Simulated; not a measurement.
## Free carriers and the phonons of HfS2 (P-3m1)

Aim: how far do free carriers move the optical modes of HfS2 (P-3m1)?

Program: an electronic-structure code. Level of theory: DFT PBE+D3(BJ), scalar-relativistic, plane waves, PAW; PAW set soft_1. Results are calculated unless marked as measured.

## 1. Starting point

It takes space group P-3m1 (No. 164, trigonal). The conventional cell has a = 3.640 Å, b = 3.640 Å, c = 6.056 Å, α = 90.00°, β = 90.00°, γ = 120.00°. Nearest to S lie 3 Hf at 2.54 Å. Nearest to Hf lie 6 S at 2.54 Å. Farther neighbours and most contacts between anions are not listed.

## 2. Relaxation

Harmonic phonons are second derivatives at a point where the forces vanish, and they are wanted at zero stress, so atoms and cell are relaxed first.

input.yaml

```yaml
crystal:
  lattice:
    - [3.63966418, 0.0, 0.0]
    - [-1.81983209, 3.1520416411, 0.0]
    - [0.0, 0.0, 6.05556247]
  atoms:
    - { symbol: S, position: [0.66666667, 0.33333333, 0.76395205] }
    - { symbol: S, position: [0.33333333, 0.66666667, 0.23604795] }
    - { symbol: Hf, position: [0.0, 0.0, 0.0] }
kpoints:
  mp_grid: { grid: [9, 9, 6] }
hamiltonian:
  xc: pbe
  dispersion: d3bj
  pseudopotentials: { kind: paw, paw: { folder: soft_1 } }
scf:
  occupations: { method: gaussian, width: 0.02 }
output:
  forces: true
  stress: true
  eigenvalues: true
relax:
  adjacent_minimum: "off"
  f_tol: 0.005
  max_steps: 80
  cell: { stress_tol: 0.05 }
```

Started as:

```console
$ dft run input.yaml --threads 8 --pin off --max-ram 16384MiB --backend cpu --events-out ev --progress --plain --runs-dir out
```

Numbers of over 12 decimals in the logs are rounded to 6 here.

Log:

```text
Engine: dft, aarch64-unknown-linux-gnu
Pseudopotentials: kind: paw
Pseudopotential: S, paw, valence charge 6, recommended cutoff 420 eV (normal), soft_1/S.paw
Pseudopotential: Hf, paw, valence charge 26, recommended cutoff 420 eV (normal), soft_1/Hf.paw
Functional definition: PBE
  parameter kappa = 0.804
  parameter beta = 0.066725
  exchange = pbe_x(kappa = kappa, mu = beta*pi^2/3)
  correlation = pbe_c(beta = beta)
Crystal: 3 atoms, lattice volume = 69.472 Å³
Basis set: ecut = 420 eV, 1317 PW (Γ), exchange–correlation on 50×50×90 points (8 copies of the dense FFT grid, shifted against one another)
Bands: 23, of which v1, the nominal top of the filled ones, is band 19 counted from 1 (18 counted from 0)
Symmetry: 12 space group operations
Space group: P-3m1 (ITA 164), of the structure as read, at distance tolerance 4.1e-5 Å
k-points: 62 of 486
Non-local potential: S, projectors of the file, l = 0: 2, l = 1: 2, l = 2: 1
Non-local potential: Hf, projectors of the file, l = 0: 3, l = 1: 2, l = 2: 2, l = 3: 3
PAW form: soft (Blöchl's): semilocal exchange-correlation on the pseudo side does not see the compensation charge
PAW one-centre angular grid: S, 110 points (default); XC on 64 Gauss nodes
PAW one-centre angular grid: Hf, 590 points (default); XC on 64 Gauss nodes
Initial density: superposition of atomic densities (chi_scale 0.1, normalization cell, long waves kept (reshape's long-wave potential 0.09 eV rms))
Initial wavefunctions: pseudopotential atomic-orbital guess
Functional: x = pbe(κ = 0.804, μ = 0.219515), c = pbe(β = 0.066725)
SCF iter   1: F=—  HF=-17533.436944 eV  |F-HF|=—  |Δ(HF+E_count)|=         —  Δρ=5.77e-2  dr2=6.59e0  ethr=3.10e-3  ⟨swp⟩=6.3  Hψ=6768  notcnv=0
preconditioner: auto → Resta (q_TF=auto, 2.467 Å⁻¹)  ε∞=4.9  [insulator: Δε(μ)=0.683 eV  Ē_g=12.367 eV  σ=0.020 eV  W_gap=1.00  n_scr=22 (ndim 8)  ℏωp=24.4 eV  f_vac=0.057  D(μ)=0.00/eV (n_scr^D=0)  ε∞_Penn≈4.9]
SCF iter   2: F=—  HF=-17532.162365 eV  |F-HF|=—  |Δ(HF+E_count)|=    1.27e0  Δρ=2.33e-2  dr2=6.24e-1  ethr=3.10e-3  ⟨swp⟩=3.2  Hψ=3437  notcnv=0
SCF iter   3: F=—  HF=-17531.998888 eV  |F-HF|=—  |Δ(HF+E_count)|=   1.63e-1  Δρ=1.14e-2  dr2=1.30e-1  ethr=1.64e-3  ⟨swp⟩=2.0  Hψ=2601  notcnv=0
SCF iter   4: F=—  HF=-17531.974365 eV  |F-HF|=—  |Δ(HF+E_count)|=   2.45e-2  Δρ=5.39e-3  dr2=2.11e-2  ethr=3.41e-4  ⟨swp⟩=2.7  Hψ=2904  notcnv=0
SCF iter   5: F=—  HF=-17531.976034 eV  |F-HF|=—  |Δ(HF+E_count)|=   1.67e-3  Δρ=1.81e-3  dr2=2.73e-3  ethr=5.56e-5  ⟨swp⟩=2.0  Hψ=2586  notcnv=0
SCF iter   6: F=—  HF=-17531.977729 eV  |F-HF|=—  |Δ(HF+E_count)|=   1.69e-3  Δρ=4.56e-4  dr2=1.97e-4  ethr=7.18e-6  ⟨swp⟩=2.0  Hψ=2603  notcnv=0
SCF iter   7: F=—  HF=-17531.978086 eV  |F-HF|=—  |Δ(HF+E_count)|=   3.58e-4  Δρ=1.19e-4  dr2=1.97e-5  ethr=5.18e-7  ⟨swp⟩=2.0  Hψ=2669  notcnv=0
SCF iter   8: F=—  HF=-17531.978123 eV  |F-HF|=—  |Δ(HF+E_count)|=   3.63e-5  Δρ=2.99e-5  dr2=6.97e-7  ethr=5.18e-8  ⟨swp⟩=2.1  Hψ=2367  notcnv=0
SCF iter   9: F=-17531.978125 eV  HF=-17531.978124 eV  |F-HF|=1.72e-7  |Δ(HF+E_count)|=   1.80e-6  Δρ=8.92e-6  dr2=7.57e-8  ethr=2.63e-10  ⟨swp⟩=8.5  Hψ=8146  notcnv=0
SCF 1 converged in 9 iterations: F = -17531.978125 eV  dr2 = 7.57e-8
  greatest PAW one-centre occupation: 0.999 electrons in one spin orbital (limit 2), on the Hf atom at site 2 (counted from 0), in its partial waves of l = 0
relax step   1: F+E_penalty+E_count = -17531.97812464 eV  Δ(F+E_penalty+E_count) = +0.000e0 eV  max|allowed force component| = 2.308e-1 eV/Å  Δτ_max = 0.0000 Å  P = -0.506 GPa  Ω = 69.472 Å³  (9 SCF iters, dr2 threshold 1.00e-7 eV, accepted)
Crystal: 3 atoms, lattice volume = 63.666 Å³
Basis set: ecut = 420 eV, 1237 PW (Γ), exchange–correlation on 50×50×90 points (8 copies of the dense FFT grid, shifted against one another)
Initial density: handed on by an earlier stage of this run
Initial wavefunctions: those handed on with the density
iter 1 solved again at ethr=5.22e-4 eV; its pass at ethr=3.10e-3 eV (dr2=1.98e-1 eV) is discarded
SCF iter   1: F=—  HF=-17532.015045 eV  |F-HF|=—  |Δ(HF+E_count)|=         —  Δρ=9.49e-3  dr2=2.04e-1  ethr=5.22e-4  ⟨swp⟩=1.1  Hψ=8814  notcnv=0
preconditioner: auto → Resta (q_TF=auto, 2.503 Å⁻¹)  ε∞=5.7  [insulator: Δε(μ)=0.576 eV  Ē_g=11.785 eV  σ=0.020 eV  W_gap=1.00  n_scr=22 (ndim 8)  ℏωp=25.5 eV  f_vac=0.026  D(μ)=0.00/eV (n_scr^D=0)  ε∞_Penn≈5.7]
SCF iter   2: F=—  HF=-17531.976030 eV  |F-HF|=—  |Δ(HF+E_count)|=   3.90e-2  Δρ=4.32e-3  dr2=2.34e-2  ethr=5.22e-4  ⟨swp⟩=2.7  Hψ=2080  notcnv=0
SCF iter   3: F=—  HF=-17531.970790 eV  |F-HF|=—  |Δ(HF+E_count)|=   5.24e-3  Δρ=1.75e-3  dr2=4.18e-3  ethr=6.17e-5  ⟨swp⟩=2.1  Hψ=2569  notcnv=0
SCF iter   4: F=—  HF=-17531.970130 eV  |F-HF|=—  |Δ(HF+E_count)|=   6.60e-4  Δρ=1.06e-3  dr2=8.77e-4  ethr=1.10e-5  ⟨swp⟩=2.0  Hψ=2829  notcnv=0
SCF iter   5: F=—  HF=-17531.969998 eV  |F-HF|=—  |Δ(HF+E_count)|=   1.32e-4  Δρ=4.17e-4  dr2=1.28e-4  ethr=2.31e-6  ⟨swp⟩=2.0  Hψ=2341  notcnv=0
SCF iter   6: F=—  HF=-17531.970098 eV  |F-HF|=—  |Δ(HF+E_count)|=   9.99e-5  Δρ=1.09e-4  dr2=7.27e-6  ethr=3.37e-7  ⟨swp⟩=2.0  Hψ=2194  notcnv=0
SCF iter   7: F=—  HF=-17531.970108 eV  |F-HF|=—  |Δ(HF+E_count)|=   1.08e-5  Δρ=1.84e-5  dr2=3.11e-7  ethr=1.91e-8  ⟨swp⟩=2.0  Hψ=2529  notcnv=0
SCF iter   8: F=-17531.970109 eV  HF=-17531.970109 eV  |F-HF|=4.32e-8  |Δ(HF+E_count)|=   5.68e-7  Δρ=5.88e-6  dr2=3.31e-8  ethr=7.89e-10  ⟨swp⟩=6.7  Hψ=7166  notcnv=0
SCF 2 converged in 8 iterations: F = -17531.970109 eV  dr2 = 3.31e-8
relax step   2: F+E_penalty+E_count = -17531.97010902 eV  Δ(F+E_penalty+E_count) = +8.016e-3 eV  max|allowed force component| = 4.973e-1 eV/Å  Δτ_max = 0.1477 Å  P = -0.525 GPa  Ω = 63.666 Å³  energy of the carried Pulay correction = +1.219e-3 eV  (8 SCF iters, dr2 threshold 3.00e-7 eV, rejected (line search))
Crystal: 3 atoms, lattice volume = 67.248 Å³
Basis set: ecut = 420 eV, 1303 PW (Γ), exchange–correlation on 50×50×90 points (8 copies of the dense FFT grid, shifted against one another)
iter 1 solved again at ethr=1.98e-4 eV; its pass at ethr=3.10e-3 eV (dr2=7.51e-2 eV) is discarded
SCF iter   1: F=—  HF=-17532.017686 eV  |F-HF|=—  |Δ(HF+E_count)|=         —  Δρ=5.83e-3  dr2=7.95e-2  ethr=1.98e-4  ⟨swp⟩=1.6  Hψ=8899  notcnv=0
preconditioner: auto → Resta (q_TF=auto, 2.481 Å⁻¹)  ε∞=5.5  [insulator: Δε(μ)=1.135 eV  Ē_g=11.723 eV  σ=0.020 eV  W_gap=1.00  n_scr=22 (ndim 8)  ℏωp=24.8 eV  f_vac=0.090  D(μ)=0.00/eV (n_scr^D=0)  ε∞_Penn≈5.5]
SCF iter   2: F=—  HF=-17532.001789 eV  |F-HF|=—  |Δ(HF+E_count)|=   1.59e-2  Δρ=2.82e-3  dr2=1.19e-2  ethr=1.98e-4  ⟨swp⟩=2.5  Hψ=2048  notcnv=0
[...]
SCF iter   8: F=—  HF=-17531.999018 eV  |F-HF|=—  |Δ(HF+E_count)|=   3.24e-7  Δρ=3.83e-6  dr2=1.53e-8  ethr=3.68e-10  ⟨swp⟩=2.3  Hψ=2557  notcnv=0
SCF iter   9: F=—  HF=-17531.999018 eV  |F-HF|=—  |Δ(HF+E_count)|=   3.74e-8  Δρ=1.14e-6  dr2=1.41e-9  ethr=4.02e-11  ⟨swp⟩=2.0  Hψ=2504  notcnv=0
SCF iter  10: F=—  HF=-17531.999018 eV  |F-HF|=—  |Δ(HF+E_count)|=   3.81e-9  Δρ=3.04e-7  dr2=9.33e-11  ethr=3.72e-12  ⟨swp⟩=2.3  Hψ=2460  notcnv=0
SCF iter  11: F=-17531.999018 eV  HF=-17531.999018 eV  |F-HF|=7.28e-12  |Δ(HF+E_count)|=  2.11e-10  Δρ=5.47e-8  dr2=3.11e-12  ethr=1.00e-12  ⟨swp⟩=7.5  Hψ=7802  notcnv=0
the search or the solves at the SCF's close seem to have found levels that the self-consistency loop had missed (the run counts 1). By its estimate they hold under 1e-12 electrons; where the run keeps them, the occupations were computed again with them
SCF 3 converged in 11 iterations: F = -17531.999018 eV  dr2 = 3.11e-12
relax step   3: F+E_penalty+E_count = -17531.99901768 eV  Δ(F+E_penalty+E_count) = -2.089e-2 eV  max|allowed force component| = 3.848e-2 eV/Å  Δτ_max = 0.0520 Å  P = -0.484 GPa  Ω = 67.248 Å³  energy of the carried Pulay correction = +4.548e-4 eV  (11 SCF iters, accepted)
[...]
relax step   4: F+E_penalty+E_count = -17532.00677738 eV  Δ(F+E_penalty+E_count) = -7.760e-3 eV  max|allowed force component| = 2.301e-2 eV/Å  Δτ_max = 0.0441 Å  P = -0.040 GPa  Ω = 65.146 Å³  energy of the carried Pulay correction = +8.986e-4 eV  (7 SCF iters, dr2 threshold 3.00e-7 eV, accepted)
[...]
relax step   5: F+E_penalty+E_count = -17532.00715063 eV  Δ(F+E_penalty+E_count) = -3.733e-4 eV  max|allowed force component| = 4.462e-3 eV/Å  Δτ_max = 0.0017 Å  P = -0.080 GPa  Ω = 65.076 Å³  energy of the carried Pulay correction = +9.135e-4 eV  (5 SCF iters, dr2 threshold 2.98e-7 eV, accepted)
[...]
relax step   6: F+E_penalty+E_count = -17532.00714510 eV  Δ(F+E_penalty+E_count) = +5.531e-6 eV  max|allowed force component| = 2.363e-2 eV/Å  Δτ_max = 0.0001 Å  P = +0.159 GPa  Ω = 64.927 Å³  energy of the carried Pulay correction = +9.456e-4 eV  (6 SCF iters, dr2 threshold 1.94e-8 eV, rejected (line search))
[...]
relax step   7: F+E_penalty+E_count = -17532.00718245 eV  Δ(F+E_penalty+E_count) = -3.182e-5 eV  max|allowed force component| = 4.887e-4 eV/Å  Δτ_max = 0.0007 Å  P = -0.010 GPa  Ω = 65.006 Å³  energy of the carried Pulay correction = +9.285e-4 eV  (8 SCF iters, accepted)
Basis set: ecut = 420 eV, 1243 PW (Γ), exchange–correlation on 50×50×80 points (8 copies of the dense FFT grid, shifted against one another)
Initial wavefunctions: pseudopotential atomic-orbital guess (no wavefunctions were taken with the density)
iter 1 solved again at ethr=1.01e-6 eV; its pass at ethr=3.10e-3 eV (dr2=3.83e-4 eV) is discarded
SCF iter   1: F=—  HF=-17532.006421 eV  |F-HF|=—  |Δ(HF+E_count)|=         —  Δρ=5.43e-5  dr2=2.89e-7  ethr=1.01e-6  ⟨swp⟩=3.5  Hψ=10891  notcnv=0
eigensolver tolerance schedule: the retry pair's looser diagonalisation over-reported the residual by 1322.51 of it (diagonalisation noise at 0.75 of the residual, at the tolerance the schedule requests for it); recorded, not acted on — ethr = c·dr2/N_el stays at c = 1.0e-1
preconditioner: auto → Resta (q_TF=auto, 2.495 Å⁻¹)  ε∞=5.6  [insulator: Δε(μ)=0.887 eV  Ē_g=11.758 eV  σ=0.020 eV  W_gap=1.00  n_scr=22 (ndim 8)  ℏωp=25.2 eV  f_vac=0.046  D(μ)=0.00/eV (n_scr^D=0)  ε∞_Penn≈5.6]
SCF iter   2: F=—  HF=-17532.006475 eV  |F-HF|=—  |Δ(HF+E_count)|=   5.33e-5  Δρ=4.37e-5  dr2=6.58e-7  ethr=7.61e-10  ⟨swp⟩=3.2  Hψ=3620  notcnv=0
SCF iter   3: F=—  HF=-17532.006475 eV  |F-HF|=—  |Δ(HF+E_count)|=   1.79e-8  Δρ=2.12e-5  dr2=9.07e-8  ethr=7.61e-10  ⟨swp⟩=2.0  Hψ=2557  notcnv=0
SCF iter   4: F=—  HF=-17532.006475 eV  |F-HF|=—  |Δ(HF+E_count)|=   8.77e-8  Δρ=6.42e-6  dr2=1.22e-8  ethr=2.39e-10  ⟨swp⟩=2.0  Hψ=2268  notcnv=0
SCF iter   5: F=—  HF=-17532.006475 eV  |F-HF|=—  |Δ(HF+E_count)|=   8.75e-9  Δρ=1.22e-6  dr2=3.14e-10  ethr=3.20e-11  ⟨swp⟩=2.0  Hψ=2478  notcnv=0
SCF iter   6: F=—  HF=-17532.006475 eV  |F-HF|=—  |Δ(HF+E_count)|=  7.24e-10  Δρ=3.93e-7  dr2=6.34e-11  ethr=1.00e-12  ⟨swp⟩=2.2  Hψ=2618  notcnv=0
SCF iter   7: F=-17532.006475 eV  HF=-17532.006475 eV  |F-HF|=1.09e-11  |Δ(HF+E_count)|=  1.46e-11  Δρ=1.07e-7  dr2=6.87e-12  ethr=1.00e-12  ⟨swp⟩=7.0  Hψ=7475  notcnv=0
SCF 8 converged in 7 iterations: F = -17532.006475 eV  dr2 = 6.87e-12
relax step   8: F+E_penalty+E_count = -17532.00647466 eV  Δ(F+E_penalty+E_count) = +7.078e-4 eV  max|allowed force component| = 9.804e-4 eV/Å  Δτ_max = 0.0000 Å  P = -0.018 GPa  Ω = 65.006 Å³  stress off target by 2.17e-2 GPa  SCF on the basis re-selected at this cell (its energy is not comparable with the rows above)  (7 SCF iters)
basis re-selected at this cell: Δ(F+E_penalty+E_count) = +7.078e-4 eV, ΔP = -0.008 GPa vs the last step (what re-selecting the basis moved, of the pressure what is left beyond the Pulay correction that the steps carried, after the strain that the cell walked since its last selection, with what the two solves' SCF thresholds leave and, on support functions, any second-order correction that the steps lacked; it is no measure of the basis error at this ecutwfc). The dense FFT grid was sized anew with the basis: this SCF ran on 25×25×40 points, the steps before it on 25×25×45, so part of this shift can come from that change (see relax.cell in the input reference). [rest of the remark cut]
SCF converged after 7 iterations
Free energy (F): -17532.006475 eV
Harris-Foulkes:  -17532.006475 eV  (|F-HF|=1.09e-11)
Internal energy: -17532.006475 eV  (E = F + TS)
E sigma→0 (E₀):  -17532.006475 eV
Fermi energy:    9.491177 eV
--- Per-component energies (eV) ---
  E_band       = -214.016147
  E_kinetic    = 617.047717
  E_local      = -9293.446653  (includes V_loc(G=0)·N_el)
  E_nonlocal   = 130.110112
  E_hartree    = 4415.686802
  E_xc         = -444.268882
  E_vxc        = -420.077336  (∫ρ·V_xc dr)
  E_paw        = -8914.901037  (= ΣΔE_a)
  E_vpaw       = -79.023689  (= ΣTr[D̂ρ^β])
  E_aug_tail   = 0.000080  (compensation charges beyond the density's cutoff)
  E_ewald      = -4041.212999
  E_disp       = -1.021616  (pairwise vdW)
  E_smearing   = -0.000000  (= −TS)
  E_closure    = -0.000000  (closes the sum)
  Σ components = -17532.006475   (vs F -17532.006475, Δ=0.00e0)
--- Forces (eV/Å), atoms counted from 1 ---
  atom   1  S     -0.00000000    -0.00000000    -0.00098042
  atom   2  S      0.00000000     0.00000000     0.00098042
  atom   3  Hf     0.00000000    -0.00000000     0.00000000
  max |Σ_I F_I| component: 2.63e-31 eV/Å
--- Stress (GPa, compression-positive) ---
       -0.015811       0.000000      -0.000000
        0.000000      -0.015811       0.000000
       -0.000000       0.000000      -0.021719
  P = ⅓ Tr σ = -0.0178 GPa (-0.178 kbar)
--- Band table (eV; the first three rows and the last of 62) ---
  k-point 0: bands = [... 15 lower, 6.1431, 8.8734, 8.8734, 9.0483, 10.9012, 10.9012, 11.4545, 14.2106]
  k-point 1: bands = [... 15 lower, 6.1564, 8.5455, 8.8278, 8.8278, 10.8873, 10.8873, 11.5921, 14.3353]
  k-point 2: bands = [... 15 lower, 6.1839, 7.5685, 8.7386, 8.7386, 10.8591, 10.8591, 11.7255, 14.6052]
  k-point 61: bands = [... 15 lower, 5.1992, 6.5851, 7.0874, 7.0874, 11.7548, 12.2028, 12.2028, 15.2754]
--- Relaxed structure (7 steps of the walk, 5 accepted, 1 SCFs on fresh bases) ---
  F+E_penalty+E_count = -17532.00647466 eV   max|allowed force component| = 9.804e-4 eV/Å   (the final SCF, on the basis selected at the relaxed cell)
  cell:  # Å, volume = 65.0064 Å³
    - [3.606457, 0, -1.5109181344100586e-17]
    - [-1.803228, 3.123283, 7.554590672050288e-18]
    - [-2.5138195991508122e-17, 0, 5.771175]
  atoms:
    - { symbol: S, position: [0.666667, 0.333333, 0.747681] }
    - { symbol: S, position: [0.333333, 0.666667, 0.252319] }
    - { symbol: Hf, position: [0, 0, 0] }
```

Run time: 7.7 s. Hardware: 8 threads of Arm Neoverse V2, shared host; peak memory 0.47 GiB.

Relaxation path:

```tsv
step	energy less that of the first step (eV)	largest force component (eV/Å)	pressure (GPa)	volume (Å³)
1	0.0000	0.2308	-0.51	69.47
2	0.0080	0.4973	-0.52	63.67
3	-0.0209	0.0385	-0.48	67.25
4	-0.0287	0.0230	-0.04	65.15
5	-0.0290	0.0045	-0.08	65.08
6	-0.0290	0.0236	0.16	64.93
7	-0.0291	0.0005	-0.01	65.01
8*	-0.0283	0.0010	-0.02	65.01
```

Relaxation steps marked * repeat the geometry before them on a plane-wave basis chosen anew for their cell, so energy and pressure can jump there. Relaxation steps 2, 6 were tried and not accepted.

The run keeps the 12 symmetry operations that it works with, so distortions that break them were not tested.

```tsv
conventional cell, symmetrised	before	after	change
a (Å)	3.640	3.606	-0.9 %
b (Å)	3.640	3.606	-0.9 %
c (Å)	6.056	5.771	-4.7 %
volume (Å³/atom)	23.16	21.67	-6.4 %
```

The atoms that moved most (Å, as changes of fractional coordinates times the final cell):

```tsv
atom	dx	dy	dz	length
S2	0.000	0.000	0.094	0.094
S1	0.000	0.000	-0.094	0.094
```

The relaxed structure:

```
S Hf
1.0
     3.60646    0.00000    0.00000
    -1.80323    3.12328    0.00000
     0.00000    0.00000    5.77117
S Hf
2 1
Direct
  0.66667 0.33333 0.74768
  0.33333 0.66667 0.25232
  0.00000 0.00000 0.00000
```

Numbers from this step:

| Item | Value |
| --- | --- |
| pressure | -0.01778 GPa |
| gap on the k-mesh | 0.8865 eV |
| volume per atom | 21.67 Å³ |

In this step the volume went from 23.16 to 21.67 Å³/atom.

## 3. Tight relaxation

Phonons need small forces and stress, so the relaxation is finished with tight tolerances on 9×9×6 k points.

input.yaml, the sections that differ from step 2:

```yaml
crystal:
  lattice:
    - [3.6064566762, 0.0, 0.0]
    - [-1.8032283381, 3.1232830992, 0.0]
    - [0.0, 0.0, 5.7711749936]
  atoms:
    - { symbol: S, position: [0.6666666667, 0.3333333333, 0.747681324] }
    - { symbol: S, position: [0.3333333333, 0.6666666667, 0.252318676] }
    - { symbol: Hf, position: [0.0, 0.0, 0.0] }
scf:
  occupations: { method: fixed }
relax:
  adjacent_minimum: "off"
  f_tol: 0.001
  max_steps: 60
  cell: { stress_tol: 0.01 }
# kpoints, hamiltonian, output: as in step 2
```

Log:

```text
[...]
Crystal: 3 atoms, lattice volume = 65.006 Å³
Basis set: ecut = 420 eV, 1243 PW (Γ), exchange–correlation on 50×50×80 points (8 copies of the dense FFT grid, shifted against one another)
Bands: 23, of which v1, the nominal top of the filled ones, is band 19 counted from 1 (18 counted from 0)
Symmetry: 12 space group operations
[...]
k-points: 62 of 486
[...]
k-point 61: bands = [... 15 lower, 5.2115, 6.5942, 7.0997, 7.0997, 11.7680, 12.2143, 12.2143, 15.2904]
--- Relaxed structure (3 steps of the walk, 3 accepted, 1 SCFs on fresh bases) ---
[...]
cell:  # Å, volume = 64.9549 Å³
    - [3.606043, 0.0, 0.0]
    - [-1.803021, 3.122925, 0]
    - [0.0, 0, 5.767927]
  atoms:
    - { symbol: S, position: [0.666667, 0.333333, 0.747524] }
    - { symbol: S, position: [0.333333, 0.666667, 0.252476] }
    - { symbol: Hf, position: [0, 0, 0.0] }
[key lines of the parts left out:]
SCF converged after 9 iterations
Free energy (F): -17532.006476 eV
Fermi energy:    9.063648 eV
P = ⅓ Tr σ = 0.0056 GPa (0.056 kbar)
```

It took 3.5 s on 8 threads; peak memory 0.43 GiB.

Little changed from the start: no atom moved by 0.005 Å and no cell edge by 0.1 %.

Numbers from this step:

| Property | Result |
| --- | --- |
| pressure | 0.005560 GPa |
| gap on the k-mesh | 0.8824 eV |
| volume per atom | 21.65 Å³ |

The largest force component left is 0.69 meV/Å and the pressure is 0.006 GPa, within the tolerances set. The cell now holds 21.65 Å³/atom.

## 4. A member of the series: no carriers

The cell of the neutral crystal is kept with no carriers. The bands are sampled on 26×26×12 points with Fermi-Dirac filling of 0.03 eV.

input.yaml, the sections that differ from step 3:

```yaml
crystal:
  lattice:
    - [3.6060426068, 0.0, 0.0]
    - [-1.8030213034, 3.1229245046, 0.0]
    - [0.0, 0.0, 5.7679269925]
  atoms:
    - { symbol: S, position: [0.6666666667, 0.3333333333, 0.7475242346] }
    - { symbol: S, position: [0.3333333333, 0.6666666667, 0.2524757654] }
    - { symbol: Hf, position: [0.0, 0.0, 0.0] }
kpoints:
  mp_grid: { grid: [26, 26, 12] }
scf:
  occupations: { method: fermi_dirac, width: 0.03 }
relax:
  adjacent_minimum: "off"
  f_tol: 0.001
  max_steps: 60
# hamiltonian, output: as in step 3
```

Log:

```text
[...]
k-point 769: bands = [... 15 lower, 5.3431, 6.5801, 7.0762, 7.1435, 11.7094, 12.1820, 12.3124, 15.0991]
--- Relaxed structure (4 steps of the walk, 3 accepted, 0 SCFs on fresh bases) ---
  F+E_penalty+E_count = -17532.00736818 eV   max|allowed force component| = 1.645e-6 eV/Å
  atoms:
    - { symbol: S, position: [0.666667, 0.333333, 0.747498] }
    - { symbol: S, position: [0.333333, 0.666667, 0.252502] }
    - { symbol: Hf, position: [0, 0, 0.0] }
[key lines of the parts left out:]
SCF converged after 4 iterations
Free energy (F): -17532.007368 eV
Fermi energy:    9.489153 eV
P = ⅓ Tr σ = -0.0134 GPa (-0.134 kbar)
```

Run time: 27 s. Hardware: 8 threads; peak memory 1.1 GiB.

Hardly anything moved in the relaxation; the energy changed by under 0.2 meV an atom.

The largest force component left is 0.0016 meV/Å.

(Continued in part 2 of 2.)

[Logs are printed without paths, hosts, clocks, repeated set-up lines and the standing remarks that a program may print on its own settings, such as how far it seeks lower states.]

[Hosts, paths, dates, database ids (printed as entryN), source tags and the programs' standing remarks are cut or masked in the printed files.]
